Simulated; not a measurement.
**CsBr (Pm-3m): Mg_Cs, q = 0**

Aim: the structure, spin and electronic states of Mg_Cs in CsBr (Pm-3m) with charge 0. The model is a cell of 64 host atoms with 1 Cs taken out and 1 Mg put in.

Calculated with an electronic-structure code; plane-wave PAW DFT, PBE; relaxation and single points of a defect supercell.

### Step 1. The starting structure

The cell holds 64 atoms: 31 Cs, 32 Br and 1 Mg. Its edges and angles: a = 15.195 Å, b = 15.195 Å, c = 15.195 Å, α = 109.5°, β = 109.5°, γ = 109.5°. It derives from CsBr (space group Pm-3m). Nearest the centre at fractional (0.500, 0.500, 0.500): Mg57 at 0.00 Å, Br8 at 3.80 Å, Br31 at 3.80 Å, Br62 at 3.80 Å, Br46 at 3.80 Å, Br64 at 3.80 Å, Br63 at 3.80 Å, Br61 at 3.80 Å.

As a file:

```xyz
64
Lattice="-8.7729 8.7729 8.7729 8.7729 -8.7729 8.7729 8.7729 8.7729 -8.7729" Properties=species:S:1:pos:R:3 pbc="T T T"
Cs    0.0000    0.0000    0.0000
Cs    4.3865    0.0000    0.0000
Cs    0.0000    4.3865    0.0000
Cs    0.0000    0.0000    4.3865
Br    2.1932    2.1932   -2.1932
Br    2.1932   -2.1932    2.1932
Br   -2.1932    2.1932    2.1932
Br    2.1932    2.1932    2.1932
Cs    4.3865    4.3865   -4.3865
Cs    8.7729    4.3865   -4.3865
Cs    4.3865    8.7729   -4.3865
Cs    4.3865    4.3865    0.0000
Br    6.5797    6.5797   -6.5797
Br    6.5797    2.1932   -2.1932
Br    2.1932    6.5797   -2.1932
Br    6.5797    6.5797   -2.1932
Cs    4.3865   -4.3865    4.3865
Cs    8.7729   -4.3865    4.3865
Cs    4.3865    0.0000    4.3865
Cs    4.3865   -4.3865    8.7729
Br    6.5797   -2.1932    2.1932
Br    6.5797   -6.5797    6.5797
Br    2.1932   -2.1932    6.5797
Br    6.5797   -2.1932    6.5797
Cs    8.7729    0.0000    0.0000
Cs   13.1594    0.0000    0.0000
Cs    8.7729    4.3865    0.0000
Cs    8.7729    0.0000    4.3865
Br   10.9662    2.1932   -2.1932
Br   10.9662   -2.1932    2.1932
Br    6.5797    2.1932    2.1932
Br   10.9662    2.1932    2.1932
Cs   -4.3865    4.3865    4.3865
Cs    0.0000    4.3865    4.3865
Cs   -4.3865    8.7729    4.3865
Cs   -4.3865    4.3865    8.7729
Br   -2.1932    6.5797    2.1932
Br   -2.1932    2.1932    6.5797
Br   -6.5797    6.5797    6.5797
Br   -2.1932    6.5797    6.5797
Cs    0.0000    8.7729    0.0000
Cs    4.3865    8.7729    0.0000
Cs    0.0000   13.1594    0.0000
Cs    0.0000    8.7729    4.3865
Br    2.1932   10.9662   -2.1932
Br    2.1932    6.5797    2.1932
Br   -2.1932   10.9662    2.1932
Br    2.1932   10.9662    2.1932
Cs    0.0000    0.0000    8.7729
Cs    4.3865    0.0000    8.7729
Cs    0.0000    4.3865    8.7729
Cs    0.0000    0.0000   13.1594
Br    2.1932    2.1932    6.5797
Br    2.1932   -2.1932   10.9662
Br   -2.1932    2.1932   10.9662
Br    2.1932    2.1932   10.9662
Mg    4.3865    4.3865    4.3865
Cs    8.7729    4.3865    4.3865
Cs    4.3865    8.7729    4.3865
Cs    4.3865    4.3865    8.7729
Br    6.5797    6.5797    2.1932
Br    6.5797    2.1932    6.5797
Br    2.1932    6.5797    6.5797
Br    6.5797    6.5797    6.5797
```

Known beforehand: the electronic dielectric constant, 2.98, and the static one, 12.14, from a response run on this crystal (DFPT, PBEsol) at that run's own cell.

The cell's shortest repeat is 15.2 Å.

Spin is on, and the cell's moment is fixed at 1 μB.

### Step 2. The atoms on their starting sites, PBE

The electron count is odd, so at least one spin is unpaired; this run locks the moment at 1 μB.

Contents of q0_M1.ideal/input.yaml:

```yaml
crystal:
  lattice:
    - [-4.38646812, 4.38646812, 4.38646812]
    - [4.38646812, -4.38646812, 4.38646812]
    - [4.38646812, 4.38646812, -4.38646812]
  atoms:
    - { symbol: Cs, position: [0.0, 0.0, 0.0] }
    - { symbol: Cs, position: [0.0, 0.5, 0.5] }
    - { symbol: Cs, position: [0.5, 0.0, 0.5] }
    - { symbol: Cs, position: [0.5, 0.5, 0.0] }
    - { symbol: Br, position: [0.0, 0.0, 0.5] }
    - { symbol: Br, position: [0.0, 0.5, 0.0] }
    - { symbol: Br, position: [0.5, 0.0, 0.0] }
    - { symbol: Br, position: [0.5, 0.5, 0.5] }
  supercell: [2, 2, 2]
  defects: [{ substitution: { at: 56, symbol: Mg } }]
basis:
  ecutwfc: 420
  xc_grid: 2
hamiltonian:
  xc: pbe
kpoints:
  mp_grid: { grid: [1, 1, 1] }
magnetization:
  spin_polarized: true
  initial_magnetization: 1
  spin_locking: { lock_magnetization: hard }
scf:
  occupations: { method: fermi_dirac, width: 0.01 }
  max_iter: 100
output:
  forces: true
  charged_corrections:
    epsilon: 2.98
    static_epsilon: 12.14
    defect_position: [0.5, 0.5, 0.5]
  eigenvalues: true
checkpoint:
  write: "../q0_M1.ideal.run"
  compress: false
  write_wavefunctions: false
  write_every: 100000
```

Command:

```bash
dft run input.yaml --threads 4 --pin off --max-ram 15073MiB --backend cpu --events-out ev --progress --plain --runs-dir out
```

Numbers of over 12 decimals in the logs are rounded to 6 here.

What it wrote:

```text
[... repeated set-up lines and file paths are left out, and long positions are rounded to six places ...]
Engine: dft, aarch64-unknown-linux-gnu
Pseudopotentials: kind: paw
Pseudopotential: Cs, paw, valence charge 9, recommended cutoff 420 eV (normal), Cs.paw
Pseudopotential: Br, paw, valence charge 7, recommended cutoff 420 eV (normal), Br.paw
Pseudopotential: Mg, paw, valence charge 10, recommended cutoff 420 eV (normal), Mg.paw
Functional definition: PBE
  parameter kappa = 0.804
  parameter beta = 0.066725
  exchange = pbe_x(kappa = kappa, mu = beta*pi^2/3)
  correlation = pbe_c(beta = beta)
Crystal: 64 atoms, lattice volume = 2700.815 Å³
Basis set: ecut = 420 eV, 52925 PW (Γ), exchange–correlation on 216×216×216 points (8 copies of the dense FFT grid, shifted against one another)
Bands: 321, of which v1, the nominal top of the filled ones, is band 257 counted from 1 (256 counted from 0)
Symmetry: 48 space group operations
Space group: Im-3m (ITA 229), of the structure as read, at distance tolerance 1.4e-4 Å
Magnetic group: BNS 229.140 (UNI 1642), of the structure as read, at distance tolerance 1.4e-4 Å
k-points: 1
Non-local potential: Cs, projectors of the file, l = 0: 3, l = 1: 2, l = 2: 2, l = 3: 2
Non-local potential: Br, projectors of the file, l = 0: 2, l = 1: 2, l = 2: 2
Non-local potential: Mg, projectors of the file, l = 0: 3, l = 1: 2, l = 2: 1
PAW form: soft (Blöchl's): semilocal exchange-correlation on the pseudo side does not see the compensation charge
PAW one-centre angular grid: Cs, 194 points (default); XC on 64 Gauss nodes
PAW one-centre angular grid: Br, 110 points (default); XC on 64 Gauss nodes
PAW one-centre angular grid: Mg, 110 points (default); XC on 64 Gauss nodes
Initial density: superposition of atomic densities (chi_scale 0.1, normalization cell, long waves kept (reshape's long-wave potential 0.09 eV rms))
Starting moments: Σ|m| = 1 μB on 64 of 64 sites
Initial wavefunctions: pseudopotential atomic-orbital guess
Functional: x = pbe(κ = 0.804, μ = 0.219515), c = pbe(β = 0.066725)
SCF iter   1: F=—  HF=-266903.790512 eV  |F-HF|=—  |Δ(HF+E_count)|=         —  Δρ=1.30e-2 (↑1.27e-2 ↓1.30e-2)  dr2=4.11e1  dr2_m=2.95e-2  M=1.000 μB ∫|m|=1.062 μB  β_m=0.30  ethr=3.10e-3  ⟨swp⟩=14.5  Hψ=4506  notcnv=0  defer=2
preconditioner: auto → Resta (q_TF=auto, 2.069 Å⁻¹)  ε∞=3.1  [insulator: Δε(μ)=1.146 eV  Ē_g=10.394 eV  σ=0.010 eV  W_gap=1.00  n_scr=380 (ndim 8)  ℏωp=15.0 eV  f_vac=0.000  D(μ)=0.00/eV (n_scr^D=0)  ε∞_Penn≈3.1]
spin=Collinear: Resta preconditioning applied to the charge; magnetization (m = ρ↑ − ρ↓) channel mixes plain (no charge-response kernel on spin).
SCF iter   2: F=—  HF=-266894.154396 eV  |F-HF|=—  |Δ(HF+E_count)|=    9.64e0  Δρ=7.72e-3 (↑7.51e-3 ↓7.72e-3)  dr2=1.56e1  dr2_m=1.87e-2  M=1.000 μB ∫|m|=1.037 μB  β_m=0.53  ethr=3.10e-3  ⟨swp⟩=2.0  Hψ=937  notcnv=0  defer=116
SCF iter   3: F=—  HF=-266888.656992 eV  |F-HF|=—  |Δ(HF+E_count)|=    5.50e0  Δρ=1.76e-3 (↑1.67e-3 ↓1.76e-3)  dr2=5.30e-1  dr2_m=1.29e-3  M=1.000 μB ∫|m|=1.040 μB  β_m=0.74  ethr=3.04e-3  ⟨swp⟩=3.0  Hψ=1298  notcnv=0  defer=116
SCF iter   4: F=—  HF=-266888.649822 eV  |F-HF|=—  |Δ(HF+E_count)|=   7.17e-3  Δρ=4.26e-4 (↑4.19e-4 ↓4.26e-4)  dr2=3.99e-2  dr2_m=6.95e-5  M=1.000 μB ∫|m|=1.044 μB  β_m=0.76  ethr=1.03e-4  ⟨swp⟩=4.5  Hψ=1278  notcnv=0  defer=119
SCF iter   5: F=—  HF=-266888.667907 eV  |F-HF|=—  |Δ(HF+E_count)|=   1.81e-2  Δρ=1.38e-4 (↑1.38e-4 ↓1.33e-4)  dr2=2.46e-3  dr2_m=3.67e-6  M=1.000 μB ∫|m|=1.043 μB  β_m=0.88  ethr=7.79e-6  ⟨swp⟩=3.5  Hψ=1057  notcnv=0  defer=119
SCF iter   6: F=—  HF=-266888.670867 eV  |F-HF|=—  |Δ(HF+E_count)|=   2.96e-3  Δρ=3.34e-5 (↑3.34e-5 ↓3.24e-5)  dr2=1.73e-4  dr2_m=2.35e-7  M=1.000 μB ∫|m|=1.042 μB  β_m=0.87  ethr=4.80e-7  ⟨swp⟩=2.5  Hψ=1049  notcnv=0  defer=119
SCF iter   7: F=—  HF=-266888.671042 eV  |F-HF|=—  |Δ(HF+E_count)|=   1.75e-4  Δρ=8.14e-6 (↑8.00e-6 ↓8.14e-6)  dr2=8.54e-6  dr2_m=2.63e-8  M=1.000 μB ∫|m|=1.042 μB  β_m=0.94  ethr=3.37e-8  ⟨swp⟩=2.0  Hψ=1041  notcnv=0  defer=119
SCF iter   8: F=—  HF=-266888.671056 eV  |F-HF|=—  |Δ(HF+E_count)|=   1.36e-5  Δρ=1.68e-6 (↑1.68e-6 ↓1.62e-6)  dr2=3.94e-7  dr2_m=7.85e-10  M=1.000 μB ∫|m|=1.042 μB  β_m=0.96  ethr=1.66e-9  ⟨swp⟩=2.5  Hψ=1156  notcnv=0  defer=119
SCF iter   9: F=-266888.671056 eV  HF=-266888.671056 eV  |F-HF|=6.98e-10  |Δ(HF+E_count)|=   2.34e-7  Δρ=4.28e-7 (↑4.08e-7 ↓4.28e-7)  dr2=3.32e-8  dr2_m=6.61e-11  M=1.000 μB ∫|m|=1.042 μB  ethr=1.95e-11  ⟨swp⟩=18.5  Hψ=4481  notcnv=0
SCF 1 converged in 9 iterations: F = -266888.671056 eV  dr2 = 3.32e-8
  greatest PAW one-centre occupation: 1.000 electrons in one spin orbital (limit 2), on the Mg atom at site 56 (counted from 0), in its partial waves of l = 0
SCF converged after 9 iterations
Stability checked in part: among states of this total moment the steps that led to this state did not find it unstable. No probe was made; neither looks for a lower state of another moment (fixed_total_moment; see scf.lower_state_search)
Magnetization: 1.0000 μB (257.0000 up, 256.0000 down)
Absolute magnetization: 1.0392 μB (∫|ρ↑−ρ↓|, with the PAW one-centre terms)
Spin contamination: 0.0027 ħ² per cell (⟨S²⟩ above its minimum at these occupations)
Per-site moments (μB) at R_I (Å): [(0.00173259, 1.567002), (0.00016066, 1.567002), (0.00016066, 1.567002), [... 61 left out ...]
Free energy (F): -266888.671056 eV
Harris-Foulkes:  -266888.671056 eV  (|F-HF|=6.98e-10)
Internal energy: -266888.671056 eV  (E = F + TS)
E sigma→0 (E₀):  -266888.671056 eV
Fermi energy:    4.168071 (↑ 5.290457, ↓ 3.529996) eV
--- Per-component energies (eV) ---
  E_band       = -2485.724967
  E_kinetic    = 8769.366940
  E_local      = -15764.516622  (includes V_loc(G=0)·N_el)
  E_nonlocal   = 3273.946477
  E_hartree    = 4791.264143
  E_xc         = -13921.862415
  E_vxc        = -7303.342910  (∫ρ·V_xc dr)
  E_paw        = -229252.538252  (= ΣΔE_a)
  E_vpaw       = -1043.706829  (= ΣTr[D̂ρ^β])
  E_aug_tail   = -0.000054  (compensation charges beyond the density's cutoff)
  E_ewald      = -24784.331275
  E_smearing   = -0.000000  (= −TS)
  E_closure    = -0.000000  (closes the sum)
  Σ components = -266888.671056   (vs F -266888.671056, Δ=0.00e0)
--- Forces (eV/Å), atoms counted from 1 ---
  atom   1  Cs     0.00000000    -0.00000000     0.00000000
  atom   2  Cs     0.00000000    -0.00160745    -0.00160745
  [... 5 atoms left out ...]
  atom   8  Br     0.09626154     0.09626154     0.09626154
  [... 22 atoms left out ...]
  atom  31  Br    -0.09626154     0.09626154     0.09626154
  [... 14 atoms left out ...]
  atom  46  Br     0.09626154    -0.09626154     0.09626154
  [... 6 atoms left out ...]
  atom  53  Br     0.09626154     0.09626154    -0.09626154
  [... 3 atoms left out ...]
  atom  57  Mg    -0.00000000    -0.00000000    -0.00000000
  atom  58  Cs    -0.05529819     0.00000000    -0.00000000
  [... 2 atoms left out ...]
  atom  61  Br    -0.09626154    -0.09626154     0.09626154
  atom  62  Br    -0.09626154     0.09626154    -0.09626154
  atom  63  Br     0.09626154    -0.09626154    -0.09626154
  atom  64  Br    -0.09626154    -0.09626154    -0.09626154
  max |Σ_I F_I| component: 4.16e-17 eV/Å
--- Band table (eV) ---
  k-point 0 ↑: bands = ["-73.2930", "-40.0558", "-40.0558", "-40.0558", [... 313 left out ...] "9.1642", "9.1642", "9.2839", "9.2839"]
  k-point 0 ↓: bands = ["-73.1701", "-39.9258", "-39.9258", "-39.9258", [... 313 left out ...] "9.1725", "9.1725", "9.2856", "9.2856"]
```

Elapsed: 73 s, on 4 threads of Arm Neoverse V1, shared host; peak memory 4.8 GiB.

The largest moments in the atoms' spheres: Mg57 0.59, Br62 0.02, Br61 0.02, Br53 0.02, Br31 0.02, Br46 0.02 μB.

(Part 1 of 3 ends here.)

[Logs are printed without paths, hosts, clocks, repeated set-up lines and the standing remarks that a program may print on its own settings, such as how far it seeks lower states.]

[Hosts, paths, dates, database ids (printed as entryN), source tags and the programs' standing remarks are cut or masked in the printed files.]

[A defect's name tells the site on which it was built; relaxed atoms can leave that site.]

[For some hosts the program warned that the k-mesh of the response run may be too coarse for force constants and the static dielectric constant; such warnings are not shown here.]
